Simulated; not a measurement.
# hypothetical GdPtN: which magnetic order is lowest

Wanted: the moments of hypothetical GdPtN and the energy of each order that was tried.

Method: PBEsol with U = 6 eV on Gd f; plane-wave spin-polarised DFT, collinear, default PAW files, relaxation of atoms and cell.

This is a report of a sequence of runs, with most program output left out.

In doubt: warnings of the run leave room for a lower electronic state (steps 5, 6, 7), so energies may not be the lowest and differences between runs may mislead.

## 1. The starting structure

Symmetry: P-6m2, No. 187, hexagonal system. Conventional cell: a = 4.047 Å, b = 4.047 Å, c = 3.888 Å, α = 90.00°, β = 90.00°, γ = 120.00°. Gd has 6 Pt at 3.04 Å and 6 N at 3.04 Å nearest. N has 3 Pt at 2.34 Å and 6 Gd at 3.04 Å nearest. Nearest to Pt lie 3 N at 2.34 Å. invented: GdPPt (P-6m2) with N for P. Farther neighbours and most contacts between anions are not listed.

Structure file:

```
Gd N Pt
1.0
     4.04692    0.00000    0.00000
    -2.02346    3.50473    0.00000
     0.00000    0.00000    3.88751
Gd N Pt
1 1 1
Cartesian
  0.0000 0.0000 0.0000
  2.0235 1.1682 1.9438
  0.0000 2.3365 1.9438
```

## 2. Coarse relaxation

Cell and atoms are relaxed together, until forces and stress fall under their thresholds.

The input, input.yaml:

```yaml
crystal:
  lattice:
    - [4.046919, 0.0, 0.0]
    - [-2.023459, 3.504734, 0.0]
    - [0.0, 0.0, 3.887506]
  atoms:
    - { symbol: Gd, position: [0.0, 0.0, 0.0], spin: 7.0 }
    - { symbol: "N", position: [0.66666667, 0.33333333, 0.5] }
    - { symbol: Pt, position: [0.33333333, 0.66666667, 0.5] }
magnetization:
  spin_polarized: true
kpoints:
  mp_grid: { grid: [4, 4, 4] }
hamiltonian:
  xc: pbesol
  hubbard:
    sites: [{ species: Gd, l: f, u_eff: 6.0 }]
    projectors: ortho-atomic
scf:
  occupations: { method: fermi_dirac, width: 0.1 }
  lower_state_search: "off"
relax:
  adjacent_minimum: "off"
  f_tol: 0.05
  max_steps: 40
  cell: { stress_tol: 0.5 }
```

Started as:

```
dft run input.yaml --threads 2 --pin off --max-ram 5120MiB --backend cpu --events-out ev --progress --plain --runs-dir out
```

Wall time 12 s (2 threads of Arm Neoverse V1, shared host); peak memory 0.37 GiB; 22 s of CPU time.

Step by step:

| step | energy less that of the first step (eV) | largest force component (eV/Å) | pressure (GPa) | volume (Å³) |
| --- | --- | --- | --- | --- |
| 1 | 0.0000 | 0.0000 | -18.11 | 55.14 |
| 2 | -0.5335 | 0.0000 | -4.48 | 48.27 |
| 3 | -0.5567 | 0.0000 | 1.69 | 46.24 |
| 4 | -0.5589 | 0.0000 | -0.06 | 46.78 |
| 5* | -0.5531 | 0.0000 | -0.23 | 46.78 |

Relaxation steps marked * repeat the geometry before them on a plane-wave basis chosen anew for their cell, so energy and pressure can jump there.

The run keeps the 12 symmetry operations that it works with, so distortions that break them were not tested.

| conventional cell, symmetrised | before | after | change |
| --- | --- | --- | --- |
| a (Å) | 4.047 | 3.858 | -4.7 % |
| b (Å) | 4.047 | 3.858 | -4.7 % |
| c (Å) | 3.888 | 3.629 | -6.7 % |
| volume (Å³/atom) | 18.38 | 15.59 | -15.2 % |

Final coordinates:

```xyz
3
Lattice="3.8583 0.0000 0.0000 -1.9292 3.3414 0.0000 0.0000 0.0000 3.6286" Properties=species:S:1:pos:R:3 pbc="T T T"
Gd    0.0000    0.0000    0.0000
N     1.9292    1.1138    1.8143
Pt    0.0000    2.2276    1.8143
```

The relaxation ends with a pressure of -0.23 GPa.

## 3. Relaxing the structure

This relaxation starts from the cell in which the run before ended, with a plane-wave basis chosen for that cell.

input.yaml, the sections that differ from step 2:

```yaml
crystal:
  lattice:
    - [3.85834435, -2.8e-07, 0.0]
    - [-1.92917194, 3.34142436, 0.0]
    - [0.0, 0.0, 3.62861493]
  atoms:
    - { symbol: Gd, position: [0.0, 0.0, 0.0], spin: 7.0 }
    - { symbol: "N", position: [0.66666667, 0.33333333, 0.5] }
    - { symbol: Pt, position: [0.33333333, 0.66666667, 0.5] }
kpoints:
  mp_grid: { grid: [8, 8, 6] }
relax:
  adjacent_minimum: "off"
  f_tol: 0.01
  max_steps: 60
  cell: {}
# magnetization, hamiltonian, scf: as in step 2
```

The job ended after 33 s (2 threads; peak memory 0.47 GiB; 64 s of CPU time).

Relaxation path:

| step | energy less that of the first step (eV) | largest force component (eV/Å) | pressure (GPa) | volume (Å³) |
| --- | --- | --- | --- | --- |
| 1 | 0.0000 | 0.0000 | -0.18 | 46.78 |
| 2 | 0.0002 | 0.0000 | 1.19 | 46.23 |
| 3 | -0.0018 | 0.0000 | 0.10 | 46.63 |
| 4 | -0.0018 | 0.0000 | 0.03 | 46.64 |
| 5* | -0.0015 | 0.0000 | 0.03 | 46.64 |

Relaxation steps marked * repeat the geometry before them on a plane-wave basis chosen anew for their cell, so energy and pressure can jump there. Relaxation step 2 was tried and not accepted.

The run keeps the 12 symmetry operations that it works with, so distortions that break them were not tested.

| conventional cell, symmetrised | before | after | change |
| --- | --- | --- | --- |
| a (Å) | 3.858 | 3.867 | +0.2 % |
| b (Å) | 3.858 | 3.867 | +0.2 % |
| c (Å) | 3.629 | 3.602 | -0.7 % |
| volume (Å³/atom) | 15.59 | 15.55 | -0.3 % |

Final coordinates:

```xyz
3
Lattice="3.8667 0.0000 0.0000 -1.9334 3.3487 0.0000 0.0000 0.0000 3.6020" Properties=species:S:1:pos:R:3 pbc="T T T"
Gd    0.0000    0.0000    0.0000
N     1.9334    1.1162    1.8010
Pt    0.0000    2.2324    1.8010
```

The relaxation ends with a pressure of 0.03 GPa.

## 4. Order 1, typed as ferro +

A self-consistent run from these starting moments shows which magnetic state they lead to.

All moments start parallel, the simplest order.

input.yaml, the sections that differ from step 3:

```yaml
crystal:
  lattice:
    - [3.86670838, -2.8e-07, 0.0]
    - [-1.93335395, 3.34866782, 0.0]
    - [0.0, 0.0, 3.60199498]
  atoms:
    - { symbol: Gd, position: [0.0, 0.0, 0.0], spin: 7.0 }
    - { symbol: "N", position: [0.66666667, 0.33333333, 0.5] }
    - { symbol: Pt, position: [0.33333333, 0.66666667, 0.5] }
scf:
  occupations: { method: fermi_dirac, width: 0.1 }
checkpoint:
  write: ground.run
  compress: false
  write_wavefunctions: false
  write_every: 100000
# magnetization, kpoints, hamiltonian: as in step 3
# relax: removed
```

Elapsed: 9.2 s, on 2 threads; peak memory 0.47 GiB; 18 s of CPU time.

Site moment by atom:

| atom | site moment (μB) |
| --- | --- |
| Gd1 | 7.05 |
| N2 | -0.05 |
| Pt3 | -0.04 |

The run ends ferromagnetic, with moments up to 7.05 μB.

## 5. Order 2, typed as antiferro q=(0,1/2,1/2) +−

Wavevectors q are in fractions of the reciprocal vectors of the first cell as typed.

Now an order with opposed moments, at the same cutoff and smearing.

The cell is doubled to 6 atoms to hold this order.

input.yaml, the sections that differ from step 4:

```yaml
crystal:
  lattice:
    - [3.86670838, -2.8e-07, 0.0]
    - [-3.8667079, 6.69733564, 0.0]
    - [-1.93335395, 3.34866782, 3.60199498]
  atoms:
    - { symbol: Gd, position: [0.0, 0.0, 0.0], spin: 7.0 }
    - { symbol: Gd, position: [0.0, 0.5, 0.0], spin: -7.0 }
    - { symbol: "N", position: [0.66666667, 0.916666665, 0.5] }
    - { symbol: "N", position: [0.66666667, 0.416666665, 0.5] }
    - { symbol: Pt, position: [0.33333333, 0.083333335, 0.5] }
    - { symbol: Pt, position: [0.33333333, 0.583333335, 0.5] }
kpoints:
  mp_grid: { grid: [7, 7, 7] }
output:
  write_density: true
  write_potential: true
  elf: true
  volumetric_format: npy
# magnetization, hamiltonian, scf, checkpoint: as in step 4
```

Run time: 43 s. Hardware: 2 threads; peak memory 0.79 GiB.

Site moment by atom:

| atom | site moment (μB) |
| --- | --- |
| Gd1 | 7.03 |
| Gd2 | -7.03 |
| N3 | 0.00 |
| N4 | 0.00 |
| Pt5 | 0.00 |
| Pt6 | 0.00 |

The run ends antiferromagnetic, with moments up to 7.03 μB, 5.94 meV an atom above the first run in free energy.

## 6. Start 3: antiferro q=(0,1/2,0) +−

The density is converged from the given moments; the state reached depends on that start.

The cell is doubled to 6 atoms to hold this order.

This run holds the same structure in another cell (c 5.284 → 3.602 Å, α 43.0 → 90.0°, β 111.5 → 90.0°).

input.yaml, the sections that differ from step 5:

```yaml
crystal:
  lattice:
    - [3.86670838, -2.8e-07, 0.0]
    - [-3.8667079, 6.69733564, 0.0]
    - [0.0, 0.0, 3.60199498]
  atoms:
    - { symbol: Gd, position: [0.0, 0.0, 0.0], spin: 7.0 }
    - { symbol: Gd, position: [0.0, 0.5, 0.0], spin: -7.0 }
    - { symbol: "N", position: [0.66666667, 0.166666665, 0.5] }
    - { symbol: "N", position: [0.66666667, 0.666666665, 0.5] }
    - { symbol: Pt, position: [0.33333333, 0.333333335, 0.5] }
    - { symbol: Pt, position: [0.33333333, 0.833333335, 0.5] }
kpoints:
  mp_grid: { grid: [8, 4, 6] }
# magnetization, hamiltonian, scf, checkpoint: as in step 5
# output: removed
```

Elapsed: 31 s, on 2 threads; peak memory 0.69 GiB.

Site moment by atom:

| atom | site moment (μB) |
| --- | --- |
| Gd1 | 7.02 |
| Gd2 | -7.02 |
| N3 | -0.02 |
| N4 | 0.02 |
| Pt5 | 0.01 |
| Pt6 | -0.01 |

The run ends antiferromagnetic, with moments up to 7.02 μB, 3.51 meV an atom above the first run in free energy.

## 7. Start 4: antiferro q=(0,0,1/2) +−

This order needs a doubled cell of 6 atoms.

This run holds the same structure in another cell (b 7.733 → 3.867 Å, c 3.602 → 7.204 Å).

input.yaml, the sections that differ from step 6:

```yaml
crystal:
  lattice:
    - [3.86670838, -2.8e-07, 0.0]
    - [-1.93335395, 3.34866782, 0.0]
    - [0.0, 0.0, 7.20398996]
  atoms:
    - { symbol: Gd, position: [0.0, 0.0, 0.0], spin: 7.0 }
    - { symbol: Gd, position: [0.0, 0.0, 0.5], spin: -7.0 }
    - { symbol: "N", position: [0.66666667, 0.33333333, 0.25] }
    - { symbol: "N", position: [0.66666667, 0.33333333, 0.75] }
    - { symbol: Pt, position: [0.33333333, 0.66666667, 0.25] }
    - { symbol: Pt, position: [0.33333333, 0.66666667, 0.75] }
kpoints:
  mp_grid: { grid: [8, 8, 3] }
# magnetization, hamiltonian, scf, checkpoint: as in step 6
```

Elapsed: 12 s, on 2 threads; peak memory 0.51 GiB; 23 s of CPU time.

The run ends antiferromagnetic, with moments up to 7.01 μB, 4.40 meV an atom above the first run in free energy.

## 8. The states side by side

Lowest of the starts tried; no proof of the ground state. Ranking, by row:

| typed order | final state | order kept | energy over the lowest (meV an atom) | energy (meV a magnetic atom) | largest moment (μB) | net moment (μB a cell) | atoms |
| --- | --- | --- | --- | --- | --- | --- | --- |
| ferro + | ferromagnetic | yes | 0 | 0 | 7.046 | 7.14 | 3 |
| antiferro q=(0,1/2,0) +- | antiferromagnetic | yes | 3.514 | 10.54 | 7.019 | 0 | 6 |
| antiferro q=(0,0,1/2) +- | antiferromagnetic | yes | 4.403 | 13.21 | 7.013 | 0 | 6 |
| antiferro q=(0,1/2,1/2) +- | antiferromagnetic | yes | 5.944 | 17.83 | 7.026 | 0 | 6 |

## 9. Do the couplings give these energies?

Couplings from a run on the lowest state (constrained moments), for some of the shells:

| pair | distance (Å) | mean J (meV) | range within the shell (meV) |
| --- | --- | --- | --- |
| Gd–Gd | 3.60 | 0.169 | 0 |
| Gd–Gd | 3.87 | 0.240 | 0 |
| Gd–Gd | 5.28 | 0.428 | 0 |
| Gd–Gd | 6.70 | -0.0590 | 0 |
| Gd–Gd | 7.20 | 0.265 | 0 |
| Gd–Gd | 7.60 | 0.0380 | 0 |
| Gd–Gd | 7.73 | 0.0632 | 0 |
| Gd–Gd | 8.18 | 0.0440 | 0 |

With E = −Σ J e·e over ordered pairs, summed pair by pair out to 11.48 Å, the orders cost (meV a magnetic atom):

| typed order | self-consistent | from the couplings |
| --- | --- | --- |
| ferro + | 0.0 | 0.0 |
| antiferro q=(0,1/2,0) +- | 10.5 | 9.5 |
| antiferro q=(0,0,1/2) +- | 13.2 | 11.5 |
| antiferro q=(0,1/2,1/2) +- | 17.8 | 6.8 |

## 10. Results

```yaml
lowest_state_found: ferromagnetic (typed ferro +)
largest_site_moment_in_that_state: 7.05 μB
net_moment_a_cell_in_that_state: 7.14 μB
next_state: antiferromagnetic, 10.5 meV a magnetic atom higher
```

What this shows: Of the runs that finished, the ferromagnetic state from the start «ferro +» lies lowest, with moments up to 7.05 μB, 11 meV a magnetic atom below the next, an antiferromagnetic state. The moments on Gd change by no more than 1 % between the orders, so they keep their size. The couplings rank the orders otherwise than the self-consistent runs; why was not tested. These are free energies at a smearing of 0.1 eV. Over both relaxations the volume changed by -15.4 %. The shortest Gd–Gd distance went from 3.89 to 3.60 Å.

To bear in mind: The k meshes of the cells are not all equivalent, which blurs small differences. Only free energies at a smearing of 0.1 eV are compared; with states at the Fermi level the differences shift at zero width. Only the starts of this study were tried; further patterns, canted and longer-period orders are not in the ranking. The 4f shell is half filled, so it carries no orbital moment to first order.

[Logs and program files are shortened in this print: banners, set-up blocks, solver, clock and traceback lines can be left out without a mark of their own.]

[Logs are printed without paths, hosts, clocks, repeated set-up lines and the standing remarks that a program may print on its own settings, such as how far it seeks lower states.]

[Hosts, paths, dates, database ids (printed as entryN), source tags and the programs' standing remarks are cut or masked in the printed files.]

[Where a cell is said to come from a database of computed structures, the database is the Materials Project.]
